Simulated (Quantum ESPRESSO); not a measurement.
# Angle-resolved view of the (211) face of fcc Al (24-atom slab), part 5 of 5

How far below the vacuum do the levels of the (211) face of fcc Al (24-atom slab) lie, and where along the normal do they sit?

Quantum ESPRESSO 7.5; DFT, PBEsol, plane waves, ultrasoft GBRV pseudopotentials, scalar-relativistic.

So far. Step 5 (Projected DOS and spectra): At the Fermi level the DOS is 10.17 states/eV a cell, and on the broadened curves Al 3p holds 66 % of the total there.

## (6) Bands by layer (continued)

A(k,E), top over k along the path and E. Zero: Fermi level.

Ten even steps from '0' (0.01 eV⁻¹) to '9' (1.95 eV⁻¹), each cell a mean:
```
665563334232886463632335453588
656455456423975656644356456679
365653332336967566312332335469
777752232231767734522232335668
335663444333454654333344455644
677764422432556446533421126675
553532221223445544344221124644
545655313244254344523413234451
656434343334535331354343441456
665433432453246543133531104541
755362023124554322443123232455
965423322222356423364222332333
653313221335554332234321202345
143033123235445422311023243244
531202432322742343344432212137
132111222334543323203222223125
422112322121642342111223341125
313201343420322322122442222233
211231122223022132101213442230
123201344210012112232243312320
012332133222001011212234332310
001312212111001113221122223310
```
Columns: k along the path (Å⁻¹) from 0 to 4.78 (not evenly spaced); rows upwards: E (eV) from -7.7 to 1.61.

A(k,E), middle over k along the path and E. Zero: Fermi level.

Ten even steps from '0' (0.0 eV⁻¹) to '9' (5.1 eV⁻¹), each cell a mean:
```
223332112011543232321213212345
223222123111543334432123114344
122332114114733353111114132348
433321121111544323311121233345
222221232211432332211222333323
455341211311333223211220123343
331311110111223224211110015532
222622201111122221211201012321
223523211221322221222111110234
343222100131123322212210002420
343242001013343221222001011343
654231110121233211143111111221
932311110113233311132210101232
133011012123224211221012122222
231102211112422222222211111124
131111111112442212201111112123
221111211121431322101111222013
211101221211611231112221111117
111121111211133231101111231111
311101322100011011121222201120
001110022211000001101122221220
011201121010011012110022212210
```
Columns: k along the path (Å⁻¹) from 0 to 4.78 (not evenly spaced); rows upwards: E (eV) from -7.7 to 1.61.

Peaks of A(k,E) at the labelled points: for each region the eleven nearest the zero at most, each over 6 % of that point's highest, and the highest may be left out; weight and spread sum the levels within three half widths or 0.3 eV, so near peaks share levels. Peaks of the spectral function, the first 40 of 158 rows:

| point | weight on | E (eV) | A (1/eV) | weight near the peak | rms spread of levels (eV) |
| --- | --- | --- | --- | --- | --- |
| (½,0) | total | -1.8 | 13.21 | 2 | 0 |
| (½,0) | total | -1.46 | 13.45 | 4 | 0.14 |
| (½,0) | total | -1.18 | 13.4 | 4 | 0.14 |
| (½,0) | total | -0.84 | 14.22 | 4 | 0.087 |
| (½,0) | total | -0.68 | 13.92 | 4 | 0.087 |
| (½,0) | total | -0.08 | 13.36 | 2 | 0 |
| (½,0) | total | 0.28 | 15.33 | 4 | 0.052 |
| (½,0) | total | 0.36 | 15.34 | 4 | 0.052 |
| (½,0) | total | 1 | 13.32 | 4 | 0.13 |
| (½,0) | total | 1.26 | 13.34 | 4 | 0.13 |
| (½,0) | total | 1.66 | 12.99 | 2 | 0 |
| (½,0) | top | -1.8 | 2.87 | 0.438 | 0 |
| (½,0) | top | -1.46 | 2.66 | 0.712 | 0.139 |
| (½,0) | top | -1.18 | 2.136 | 0.712 | 0.139 |
| (½,0) | top | -0.84 | 2.462 | 0.696 | 0.087 |
| (½,0) | top | -0.68 | 2.439 | 0.696 | 0.087 |
| (½,0) | top | -0.08 | 2.789 | 0.421 | 0 |
| (½,0) | top | 0.28 | 2.619 | 0.703 | 0.052 |
| (½,0) | top | 0.36 | 2.801 | 0.703 | 0.052 |
| (½,0) | top | 1 | 3 | 0.844 | 0.13 |
| (½,0) | top | 1.26 | 2.63 | 0.844 | 0.13 |
| (½,0) | top | 1.66 | 3.48 | 0.54 | 0 |
| (½,0) | middle | -1.8 | 2.973 | 0.443 | 0 |
| (½,0) | middle | -1.46 | 3.461 | 1.088 | 0.14 |
| (½,0) | middle | -1.18 | 3.865 | 1.088 | 0.14 |
| (½,0) | middle | -0.84 | 5.235 | 1.297 | 0.085 |
| (½,0) | middle | -0.68 | 3.854 | 1.297 | 0.085 |
| (½,0) | middle | -0.08 | 3.993 | 0.6 | 0 |
| (½,0) | middle | 0.28 | 4.196 | 1.105 | 0.052 |
| (½,0) | middle | 0.36 | 4.281 | 1.105 | 0.052 |
| (½,0) | middle | 1 | 3.101 | 0.94 | 0.13 |
| (½,0) | middle | 1.26 | 3.167 | 0.94 | 0.13 |
| (½,0) | middle | 1.66 | 2.329 | 0.354 | 0 |
| Γ | total | -1.72 | 6.765 | 2 | 0.15 |
| Γ | total | -1.42 | 6.662 | 1 | 0 |
| Γ | total | -0.48 | 6.833 | 2 | 0.116 |
| Γ | total | -0.26 | 6.959 | 3 | 0.189 |
| Γ | total | -0.02 | 6.952 | 2 | 0.115 |
| Γ | total | 0.58 | 13.65 | 5 | 0.123 |
| Γ | total | 0.82 | 16.58 | 5 | 0.123 |

States with weight above 0.08 nearest the zero at (½,0) of the zone, within the window kept, -8.0 to 1.7 eV (levels that the program groups as degenerate share a row):

| E (eV) | weight, total | weight, top | weight, middle |
| --- | --- | --- | --- |
| -1.47 | 2.00 | 0.40 | 0.51 |
| -1.19 | 2.00 | 0.31 | 0.58 |
| -0.84 | 2.00 | 0.35 | 0.76 |
| -0.67 | 2.00 | 0.35 | 0.54 |
| -0.08 | 2.00 | 0.42 | 0.60 |
| 0.27 | 2.00 | 0.33 | 0.54 |
| 0.37 | 2.00 | 0.37 | 0.56 |
| 0.99 | 2.00 | 0.45 | 0.46 |
| 1.25 | 2.00 | 0.39 | 0.48 |
| 1.65 | 2.00 | 0.54 | 0.35 |

States with weight above 0.08 nearest the zero at (0,½) of the zone, within the window kept, -8.0 to 1.7 eV (levels that the program groups as degenerate share a row):

| E (eV) | weight, total | weight, top | weight, middle |
| --- | --- | --- | --- |
| -1.71 | 1.00 | 0.22 | 0.26 |
| -1.46 | 1.00 | 0.29 | 0.17 |
| -1.15 | 1.00 | 0.21 | 0.26 |
| -0.94 | 1.00 | 0.21 | 0.25 |
| -0.44 | 1.00 | 0.17 | 0.28 |
| -0.41 | 1.00 | 0.25 | 0.20 |
| 0.49 | 1.00 | 0.14 | 0.36 |
| 0.57 | 1.00 | 0.22 | 0.26 |
| 0.66 | 1.00 | 0.20 | 0.23 |
| 1.06 | 1.00 | 0.18 | 0.31 |

States with weight above 0.08 nearest the zero at (½,½) of the zone, within the window kept, -8.0 to 1.7 eV (levels that the program groups as degenerate share a row):

| E (eV) | weight, total | weight, top | weight, middle |
| --- | --- | --- | --- |
| -0.81 | 2.00 | 0.37 | 0.52 |
| -0.41 | 2.00 | 0.24 | 0.80 |
| -0.10 | 2.00 | 0.24 | 0.48 |
| 0.23 | 2.00 | 0.38 | 0.48 |
| 0.34 | 2.00 | 0.31 | 0.57 |
| 0.43 | 2.00 | 0.18 | 0.94 |
| 0.59 | 2.00 | 0.24 | 0.93 |
| 0.76 | 2.00 | 0.41 | 0.29 |
| 0.84 | 2.00 | 0.40 | 0.45 |
| 1.08 | 2.00 | 0.41 | 0.54 |

## (7) Outcome

```
work function : 4.22 eV
```

What this shows: The Fermi level of the (211) face of fcc Al (24-atom slab) lies 4.22 eV below the vacuum. Only the strongest levels a point were stored, too few to count surface states. At 21.2 eV the valence spectrum has its highest listed peaks within 10.8 eV at 0.5 eV (Al 3s), 1.4 eV (Al 3s), 2.5 eV (Al 3s), 3.5 eV (Al 3s) and 4.6 eV (Al 3s). At 1486.7 eV the valence spectrum has its highest listed peaks within 11.1 eV at 0.5 eV (Al 3s), 2.5 eV (Al 3s), 3.6 eV (Al 3s) and 4.6 eV (Al 3s). The shell named is the one with most of the intensity, cross sections included, not always the one with most states there. In the main run, from 1486.7 eV towards hard X-rays the Al 3s share grows by 11 points, as its cross section falls more slowly with photon energy than those of the shells it gains on.

Measured cost of this study's runs, whether or not they are used above (PBEsol, Al, 24 atoms, cutoff 544.2 eV), on shared hosts:

| program | run | k-mesh | hardware | wall time |
| --- | --- | --- | --- | --- |
| Quantum ESPRESSO's pw.x | relaxation of atoms (stopped at its time limit) | 14×14×1 | 4 MPI ranks of Arm Neoverse V2 | 26 min |
| Quantum ESPRESSO's pw.x | SCF | 16×16×1 | 4 MPI ranks of Arm Neoverse V2 | 19 min |
| Quantum ESPRESSO's pp.x and average.x | post-processing | 16×16×1 | 1 thread of Arm Neoverse V2 | 2.1 s |
| Quantum ESPRESSO's projwfc.x | projections | 16×16×1 | 4 MPI ranks of Arm Neoverse V2 | 14 s |
| Quantum ESPRESSO's pw.x | bands at fixed density | – | 4 MPI ranks of Arm Neoverse V2 | 4.7 min |

Each time is that of one step. Some steps read the files of earlier runs, which need not all be listed here.

[Logs are printed without paths, hosts, clocks, repeated set-up lines and the standing remarks that a program may print on its own settings, such as how far it seeks lower states.]

[Hosts, paths, dates, database ids (printed as entryN), source tags and the programs' standing remarks are cut or masked in the printed files.]

[Maps of the electrostatic potential energy from the unnamed code leave out the sawtooth potential of an applied field or a dipole correction, so their vacuum need not be flat; work functions include it.]
